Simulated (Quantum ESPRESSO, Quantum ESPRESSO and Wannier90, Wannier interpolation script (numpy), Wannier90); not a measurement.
**Berry curvature and Hall response of MnAu**

How large a transverse current does the Berry curvature of MnAu drive, and how does it follow the filling?

Method: PBE, plane waves, spinors with spin–orbit coupling; Wannier interpolation, in Quantum ESPRESSO and Wannier90.

## Step 1: Starting point

It takes space group P4/mmm (No. 123, tetragonal). Conventional cell: a = 3.189 Å, b = 3.189 Å, c = 3.310 Å, α = 90.00°, β = 90.00°, γ = 90.00°. Mn has 8 Au at 2.80 Å nearest. Nearest to Au lie 8 Mn at 2.80 Å. Farther neighbours are not listed.

The cell is taken from the Materials Project. The cell comes from a database of computed structures and need not be a phase that has been made.

## Step 2: Self-consistent run

Without spin–orbit coupling the anomalous Hall conductivity of a collinear magnet vanishes, so the run uses two-component states. It also sets the energy scale for the windows of the Wannier step. With the coupling on, the direction of the moments lowers the symmetry and decides which components may be finite.

Starting order: parallel moments, majority spin along (0.00, 0.00, 1.00).

The input, scf.in:

```
&control
  calculation = 'scf', prefix = 'w', outdir = './tmp', pseudo_dir = './pseudo'
/
&system
  ibrav = 0, nat = 2, ntyp = 2
  ecutwfc = 82
  occupations = 'smearing', smearing = 'fd', degauss = 0.003675
  nbnd = 55
  noncolin = .true., lspinorb = .true.
  starting_magnetization(1) = 0.350, angle1(1) = 0.0000, angle2(1) = 0.0000
/
&electrons
  conv_thr = 1e-09, mixing_beta = 0.4, mixing_mode = 'plain', electron_maxstep = 100
/
CELL_PARAMETERS angstrom
 3.18872500 0.00000000 0.00000000
 0.00000000 3.18872500 0.00000000
 0.00000000 0.00000000 3.30986300
ATOMIC_SPECIES
 Mn 1.0 Mn.upf
 Au 1.0 Au.upf
ATOMIC_POSITIONS crystal
 Mn 0.50000000 0.50000000 0.50000000
 Au 0.00000000 0.00000000 0.00000000
K_POINTS automatic
 7 7 6 0 0 0
```

The run is started by

```bash
OMP_NUM_THREADS=1 mpirun -n 4 pw.x -nk 4 -in scf.in > scf.out
```

The log of the run:

```text
[excerpt: banner, timings and solver notes left out]
Program PWSCF v.7.5 starts
     bravais-lattice index     =            0
     lattice parameter (alat)  =       6.0258  a.u.
     unit-cell volume          =     227.1124 (a.u.)^3
     number of atoms/cell      =            2
     number of atomic types    =            2
     number of electrons       =        34.00
     number of Kohn-Sham states=           55
     kinetic-energy cutoff     =      82.0000  Ry
     charge density cutoff     =     328.0000  Ry
     scf convergence threshold =      1.0E-09
     mixing beta               =       0.4000
     number of iterations used =            8  plain     mixing
     Exchange-correlation= PBE
                           (   1   4   3   4   0   0   0)
     Noncollinear calculation with spin-orbit
     celldm(1)=   6.025817  celldm(2)=   0.000000  celldm(3)=   0.000000
     celldm(4)=   0.000000  celldm(5)=   0.000000  celldm(6)=   0.000000
     crystal axes: (cart. coord. in units of alat)
               a(1) = (   1.000000   0.000000   0.000000 )
               a(2) = (   0.000000   1.000000   0.000000 )
               a(3) = (   0.000000   0.000000   1.037989 )
     reciprocal axes: (cart. coord. in units 2 pi/alat)
               b(1) = (  1.000000  0.000000  0.000000 )
               b(2) = (  0.000000  1.000000  0.000000 )
               b(3) = (  0.000000  0.000000  0.963401 )
     PseudoPot. # 1 for Mn read from file:
     ./pseudo/Mn.upf
     Pseudo is Norm-conserving + core correction, Zval = 15.0
     Generated using ONCVPSP code by D. R. Hamann
     PseudoPot. # 2 for Au read from file:
     ./pseudo/Au.upf
     Pseudo is Norm-conserving + core correction, Zval = 19.0
     Generated using ONCVPSP code by D. R. Hamann
     atomic species   valence    mass     pseudopotential
     Mn               15.00     1.00000     Mn( 1.00)
     Au               19.00     1.00000     Au( 1.00)
     16 Sym. Ops., with inversion, found
   Cartesian axes
     site n.     atom                  positions (alat units)
         1        Mn     tau(   1) = (   0.5000000   0.5000000   0.5189947  )
         2        Au     tau(   2) = (   0.0000000   0.0000000   0.0000000  )
     number of k points=    40  Fermi-Dirac smearing, width (Ry)=  0.0037
                       cart. coord. in units 2pi/alat
        k(    1) = (   0.0000000   0.0000000   0.0000000), wk =   0.0034014
        k(    2) = (   0.0000000   0.0000000   0.1605668), wk =   0.0068027
[... cut ...]
    13.6759  13.8897  14.1492  14.5176  14.6224  14.8487  14.9795  15.1518
    16.5957  16.9317  17.0668  18.3164  18.6529  19.2542  19.5383  20.1571
    20.3617  21.8550  22.8754  24.1865  26.4287  27.0440  28.0817  28.4032
    29.0369  29.1179  30.0112  30.4690  36.4949  37.0851  37.2250
          k = 0.4286 0.4286 0.3211 (  2847 PWs)   bands (ev):
   -88.7505 -88.6615 -64.2936 -60.2937 -52.3929 -52.3593 -35.9077 -35.8644
   -35.8335 -35.8029 -33.6933 -33.2640 -32.7818 -29.2824 -28.8717 -28.5293
    10.8466  10.9863  11.0591  11.2054  11.8806  12.0277  12.5542  13.2365
    13.3082  13.4879  14.0138  14.3783  14.4121  14.8951  14.9747  15.0753
    16.3441  16.6304  18.5743  19.0644  19.3269  20.4410  20.6107  21.0289
    21.5976  22.0380  23.0868  23.3106  24.1668  24.4520  25.3511  25.9589
    26.3341  26.8541  27.6572  28.4013  39.1967  39.5065  39.9226
          k = 0.4286 0.4286-0.4817 (  2856 PWs)   bands (ev):
   -88.7504 -88.6614 -64.2934 -60.2935 -52.3935 -52.3598 -35.9061 -35.8690
   -35.8381 -35.8020 -33.6943 -33.2678 -32.7819 -29.2828 -28.8766 -28.5291
    10.9530  10.9885  11.0450  11.0978  11.8662  11.9330  13.1475  13.2808
    13.3670  14.0183  14.0922  14.1487  14.3688  14.9197  14.9756  15.5494
    15.9112  16.3160  19.3145  19.3452  19.6187  20.4245  21.0941  21.8107
    22.5517  22.5891  22.7683  23.0041  23.8623  23.9731  24.2099  24.7572
    25.2939  25.4015  26.2549  26.3424  42.4619  42.4676  42.6043
     the Fermi energy is    17.0997 ev
!    total energy              =    -513.22714026 Ry
     estimated scf accuracy    <          2.6E-10 Ry
     smearing contrib. (-TS)   =      -0.00066195 Ry
     internal energy E=F+TS    =    -513.22647831 Ry
     The total energy is F=E-TS. E is the sum of the following terms:
     one-electron contribution =    -189.83439229 Ry
     hartree contribution      =     111.37366433 Ry
     xc contribution           =     -87.34165031 Ry
     ewald contribution        =    -347.42410003 Ry
     total magnetization       =     0.00    -0.00     4.19 Bohr mag/cell
     absolute magnetization    =     4.34 Bohr mag/cell
     convergence has been achieved in  11 iterations
     XML data file, charge density, pseudopotentials, collected wavefunctions
     Called by init_run:
     Called by electrons:
     Called by c_bands:
     Called by *egterg:
     Called by h_psi:
                                        0.00s GPU  (     434 calls)
     General routines
     Parallel routines
=------------------------------------------------------------------------------=
   JOB DONE.
=------------------------------------------------------------------------------=
=------------------------------------------------------------------------------=
   JOB DONE.
=------------------------------------------------------------------------------=
```

The job ended after 45 s (4 MPI ranks of Intel Xeon Platinum 8488C (Sapphire Rapids), shared host).

This step gave:

* Fermi energy: 17.10 eV
* magnetization: 0, 0, 4.19 μB
* absolute magnetization: 4.34 μB

Spin moment in the sphere by atom:

| atom | x (μB) | y (μB) | z (μB) | size |
| --- | --- | --- | --- | --- |
| Mn1 | 0.00 | 0.00 | 4.01 | 4.01 |
| Au2 | 0.00 | 0.00 | 0.09 | 0.09 |

The run ends ferromagnetic, in the typed pattern.

## Step 3: States along a path

A path that lies mostly off the mesh serves as the test of the interpolation.

The input, bands.in:

```
&control
  calculation = 'bands', prefix = 'w', outdir = './tmp', pseudo_dir = './pseudo', verbosity = 'low'
/
&system
  ibrav = 0, nat = 2, ntyp = 2
  ecutwfc = 82
  occupations = 'smearing', smearing = 'fd', degauss = 0.003675
  nbnd = 55
  noncolin = .true., lspinorb = .true.
  starting_magnetization(1) = 0.350, angle1(1) = 0.0000, angle2(1) = 0.0000
/
&electrons
  conv_thr = 1e-09, mixing_beta = 0.4, mixing_mode = 'plain', electron_maxstep = 100, diago_full_acc = .true.
/
CELL_PARAMETERS angstrom
 3.18872500 0.00000000 0.00000000
 0.00000000 3.18872500 0.00000000
 0.00000000 0.00000000 3.30986300
ATOMIC_SPECIES
 Mn 1.0 Mn.upf
 Au 1.0 Au.upf
ATOMIC_POSITIONS crystal
 Mn 0.50000000 0.50000000 0.50000000
 Au 0.00000000 0.00000000 0.00000000
K_POINTS crystal_b
6
 0.00000000 0.00000000 0.00000000 10
 0.00000000 0.50000000 0.00000000 10
 0.50000000 0.50000000 0.00000000 10
 0.00000000 0.00000000 0.00000000 10
 0.00000000 0.00000000 0.50000000 10
 0.00000000 0.50000000 0.50000000 10
```

The run is started by

```bash
OMP_NUM_THREADS=1 mpirun -n 4 pw.x -nk 4 -in bands.in > bands.out
```

The log of the run:

```text
[excerpt: banner, timings and solver notes left out]
[banner, memory and clock lines left out]
     bravais-lattice index     =            0
     lattice parameter (alat)  =       6.0258  a.u.
     unit-cell volume          =     227.1124 (a.u.)^3
     number of atoms/cell      =            2
     number of atomic types    =            2
     number of electrons       =        34.00
     number of Kohn-Sham states=           55
     kinetic-energy cutoff     =      82.0000  Ry
     charge density cutoff     =     328.0000  Ry
     Exchange-correlation= PBE
[...]
-88.7512 -88.6623 -64.2950 -60.2953 -52.3902 -52.3566 -35.8934 -35.8709
   -35.8315 -35.7804 -33.6824 -33.2658 -32.7694 -29.2704 -28.8770 -28.5148
    10.3321  10.5995  10.6878  10.9045  11.8646  12.0084  12.4917  12.5161
    14.0148  14.0542  14.2724  14.6495  14.9456  15.4684  15.6964  15.7999
    15.8448  15.8611  16.6058  16.6278  18.3043  19.0060  19.0706  19.2813
    19.3575  21.4838  21.8681  23.3265  29.7411  29.7469  30.2518  30.3175
    30.3220  31.5645  31.9463  31.9679  36.4152  36.5604  36.8071
     XML data file, pseudopotentials, collected wavefunctions
                                        0.00s GPU  (     468 calls)
                                        0.00s GPU  (     468 calls)
```

The job ended after 31 s (4 MPI ranks; 2.1 min of CPU time).

## Step 4: States on the Wannier mesh

This interface needs every point of a uniform mesh, without symmetry, and many empty states for the outer window.

The input, nscf.in:

```
&control
  calculation = 'nscf', prefix = 'w', outdir = './tmp', pseudo_dir = './pseudo', verbosity = 'low'
/
&system
  ibrav = 0, nat = 2, ntyp = 2
  ecutwfc = 82
  occupations = 'smearing', smearing = 'fd', degauss = 0.003675
  nbnd = 90
  noncolin = .true., lspinorb = .true.
  starting_magnetization(1) = 0.350, angle1(1) = 0.0000, angle2(1) = 0.0000
  nosym = .true., noinv = .true.
/
&electrons
  conv_thr = 1e-09, mixing_beta = 0.4, mixing_mode = 'plain', electron_maxstep = 100, diago_full_acc = .true.
/
CELL_PARAMETERS angstrom
 3.18872500 0.00000000 0.00000000
 0.00000000 3.18872500 0.00000000
 0.00000000 0.00000000 3.30986300
ATOMIC_SPECIES
 Mn 1.0 Mn.upf
 Au 1.0 Au.upf
ATOMIC_POSITIONS crystal
 Mn 0.50000000 0.50000000 0.50000000
 Au 0.00000000 0.00000000 0.00000000
K_POINTS crystal
64
 0.0000000000 0.0000000000 0.0000000000 0.01562500
 0.0000000000 0.0000000000 0.2500000000 0.01562500
 0.0000000000 0.0000000000 0.5000000000 0.01562500
 ... (the rest of the uniform mesh)
```

The run is started by

```bash
OMP_NUM_THREADS=1 mpirun -n 4 pw.x -nk 4 -in nscf.in > nscf.out
```

The log of the run:

```text
[excerpt: banner, timings and solver notes left out]
[banner, memory and clock lines left out]
     bravais-lattice index     =            0
     lattice parameter (alat)  =       6.0258  a.u.
     unit-cell volume          =     227.1124 (a.u.)^3
     number of atoms/cell      =            2
     number of atomic types    =            2
     number of electrons       =        34.00
     number of Kohn-Sham states=           90
     kinetic-energy cutoff     =      82.0000  Ry
     charge density cutoff     =     328.0000  Ry
[...]
37.1425  37.2189  39.8569  40.6705  42.1752  42.3060  42.8577  43.0061
    43.0813  43.3806  43.8170  44.2010  44.8511  45.2951  46.0984  46.7323
    49.2358  49.3085  49.7116  49.7635  53.2929  53.4911  53.9768  54.2968
    55.4122  55.6751  55.9408  56.2950  56.3987  57.0667  57.4104  57.7846
    57.9008  58.3528
     the Fermi energy is    17.2616 ev
     (compare with:    17.0997 eV, computed in scf)
     XML data file, pseudopotentials, collected wavefunctions
                                        0.00s GPU  (     583 calls)
                                        0.00s GPU  (     583 calls)
```

It took 74 s on 4 MPI ranks.

## Step 5: Overlaps, projections and spin matrices

Overlaps between neighbouring points give spreads and the position operator; the spin matrices serve the spin current.

The input, pw2wan.in:

```
&inputpp
  outdir = './tmp', prefix = 'w', seedname = 'w'
  write_mmn = .true., write_amn = .true., write_spn = .true., spn_formatted = .true.
/
```

The run is started by

```bash
OMP_NUM_THREADS=1 mpirun -n 4 pw2wannier90.x -in pw2wan.in > pw2wannier90.out
```

The log of the run:

```text
[excerpt: banner, timings and solver notes left out]
[banner, memory and clock lines left out]
     Reading nscf_save data
     ./tmp/w.save/
     IMPORTANT: XC functional enforced from input :
     Exchange-correlation= PBE
                           (   1   4   3   4   0   0   0)
     Any further DFT definition will be discarded
     Please, verify this is what you really want
     Reading collected, re-writing distributed wavefunctions
      Spin CASE ( non-collinear )
  Wannier mode is: standalone
  -----------------
  *** Reading nnkp
  -----------------
[...]
0.500000    0.500000    0.518995  1  1  1    1.000000
[... cut ...]
  *** Compute  A projections
  Number of local k points =       64
  AMN calculated
  ---------------
  *** Compute  M
  ---------------
  Number of local k points =       64
  MMN calculated
  ------------------
  *** Compute  Spin
  ------------------
  Number of local k points =       64
  SPIN calculated
  *** Orbital terms are not computed
  *** SHC terms are not computed
  ----------------
  *** Write bands
  ----------------
  *** Plot info is not printed
  *** Parity info is not printed
  ------------
  *** Stop pp
  ------------
     Internal routines:
     Internal routines:
```

Elapsed: 19 s, on 4 MPI ranks.

## Step 6: Wannier90

The subspace is chosen for smoothness across the zone with the frozen states kept; with no localisation steps the functions are the projections of the trial orbitals on that subspace.

The input, w.win:

```
num_wann = 36
num_bands = 74
exclude_bands = 1-16
dis_win_max = 55.31
dis_froz_max = 20.1
dis_num_iter = 40
dis_conv_tol = 1e-7
dis_mix_ratio = 0.8
num_iter = 0
conv_tol = 1e-6
conv_window = 4
num_print_cycles = 50
guiding_centres = true
spinors = true
spn_formatted = true
write_u_matrices = true
begin projections
f=0.500000,0.500000,0.500000:s;p;d
f=0.000000,0.000000,0.000000:s;p;d
end projections
begin unit_cell_cart
ang
 3.18872500 0.00000000 0.00000000
 0.00000000 3.18872500 0.00000000
 0.00000000 0.00000000 3.30986300
end unit_cell_cart
begin atoms_frac
Mn 0.50000000 0.50000000 0.50000000
Au 0.00000000 0.00000000 0.00000000
end atoms_frac
mp_grid = 4 4 4
begin kpoints
 0.0000000000 0.0000000000 0.0000000000
 0.0000000000 0.0000000000 0.2500000000
 0.0000000000 0.0000000000 0.5000000000
 ... (the rest of the uniform mesh)
end kpoints
```

The run is started by

```bash
OMP_NUM_THREADS=1 mpirun -n 4 wannier90.x w > wannier90.out
```

The log of the run:

```text
[excerpt: banners, tables of k-points and intermediate centres left out]
                                    SYSTEM
                                    ------
                              Lattice Vectors (Ang)
                    a_1     3.188725   0.000000   0.000000
                    a_2     0.000000   3.188725   0.000000
                    a_3     0.000000   0.000000   3.309863
                   Unit Cell Volume:      33.65458  (Ang^3)
                        Reciprocal-Space Vectors (Ang^-1)
                    b_1     1.970438   0.000000   0.000000
                    b_2     0.000000   1.970438   0.000000
                    b_3     0.000000   0.000000   1.898322
 *----------------------------------------------------------------------------*
 |   Site       Fractional Coordinate          Cartesian Coordinate (Ang)     |
 +----------------------------------------------------------------------------+
 | mn   1   0.50000   0.50000   0.50000   |    1.59436   1.59436   1.65493    |
 | au   1   0.00000   0.00000   0.00000   |    0.00000   0.00000   0.00000    |
 *----------------------------------------------------------------------------*
                                ------------
                                K-POINT GRID
[... cut ...]
  WF centre and spread   18  (  1.594363,  1.594362,  1.654931 )     0.62995126
  WF centre and spread   19  (  0.000000, -0.000000, -0.000000 )     1.89498932
  WF centre and spread   20  ( -0.000000, -0.000000,  0.000000 )     1.79716008
  WF centre and spread   21  ( -0.000000,  0.000000, -0.000000 )     1.98656228
  WF centre and spread   22  (  0.000000, -0.000000, -0.000000 )     1.95717835
  WF centre and spread   23  ( -0.000000, -0.000000, -0.000000 )     1.95352205
  WF centre and spread   24  (  0.000000,  0.000000,  0.000000 )     1.91585765
  WF centre and spread   25  (  0.000000,  0.000000, -0.000000 )     1.95352205
  WF centre and spread   26  ( -0.000000, -0.000000, -0.000000 )     1.91585765
  WF centre and spread   27  ( -0.000000, -0.000000, -0.000000 )     0.80035187
  WF centre and spread   28  ( -0.000000, -0.000000,  0.000000 )     0.80009957
  WF centre and spread   29  ( -0.000000,  0.000000, -0.000000 )     0.78261362
  WF centre and spread   30  ( -0.000000,  0.000000, -0.000000 )     0.77203064
  WF centre and spread   31  ( -0.000000,  0.000000, -0.000000 )     0.78261362
  WF centre and spread   32  (  0.000000,  0.000000, -0.000000 )     0.77203064
  WF centre and spread   33  (  0.000000, -0.000000, -0.000000 )     0.79440699
  WF centre and spread   34  ( -0.000000,  0.000000, -0.000000 )     0.79353025
  WF centre and spread   35  ( -0.000000, -0.000000, -0.000000 )     0.78222283
  WF centre and spread   36  ( -0.000000,  0.000000, -0.000000 )     0.77378443
  Sum of centres and spreads ( 28.698525, 28.698525, 29.788767 )    44.15588096
         Spreads (Ang^2)       Omega I      =    25.380813196
        ================       Omega D      =     0.000246343
                               Omega OD     =    18.774821420
    Final Spread (Ang^2)       Omega Total  =    44.155880958
 Writing checkpoint file w.chk... done
 *---------------------------------------------------------------------------*
 |                               PLOTTING                                    |
 *---------------------------------------------------------------------------*
 *===========================================================================*
 *===========================================================================*
 All done: wannier90 exiting
```

Wannier90's subspace iteration was stopped at its cap, which is common practice; the check of the interpolation is the first test of the model.

Read from the output:

```
gauge-invariant spread : 25.38 Å²
diagonal spread        : 2.46e-4 Å²
off-diagonal spread    : 18.77 Å²
total spread           : 44.16 Å²
```

(Part 1 of 3 ends here.)

[Logs and program files are shortened in this print: banners, set-up blocks, solver, clock and traceback lines can be left out without a mark of their own.]

[Logs are printed without paths, hosts, clocks, repeated set-up lines and the standing remarks that a program may print on its own settings, such as how far it seeks lower states.]

[Hosts, paths, dates, database ids (printed as entryN), source tags and the programs' standing remarks are cut or masked in the printed files.]

[Where a cell is said to come from a database of computed structures, the database is the Materials Project.]

[Lattice constants of own cells that a recipe calls measured were typed without a cited source.]
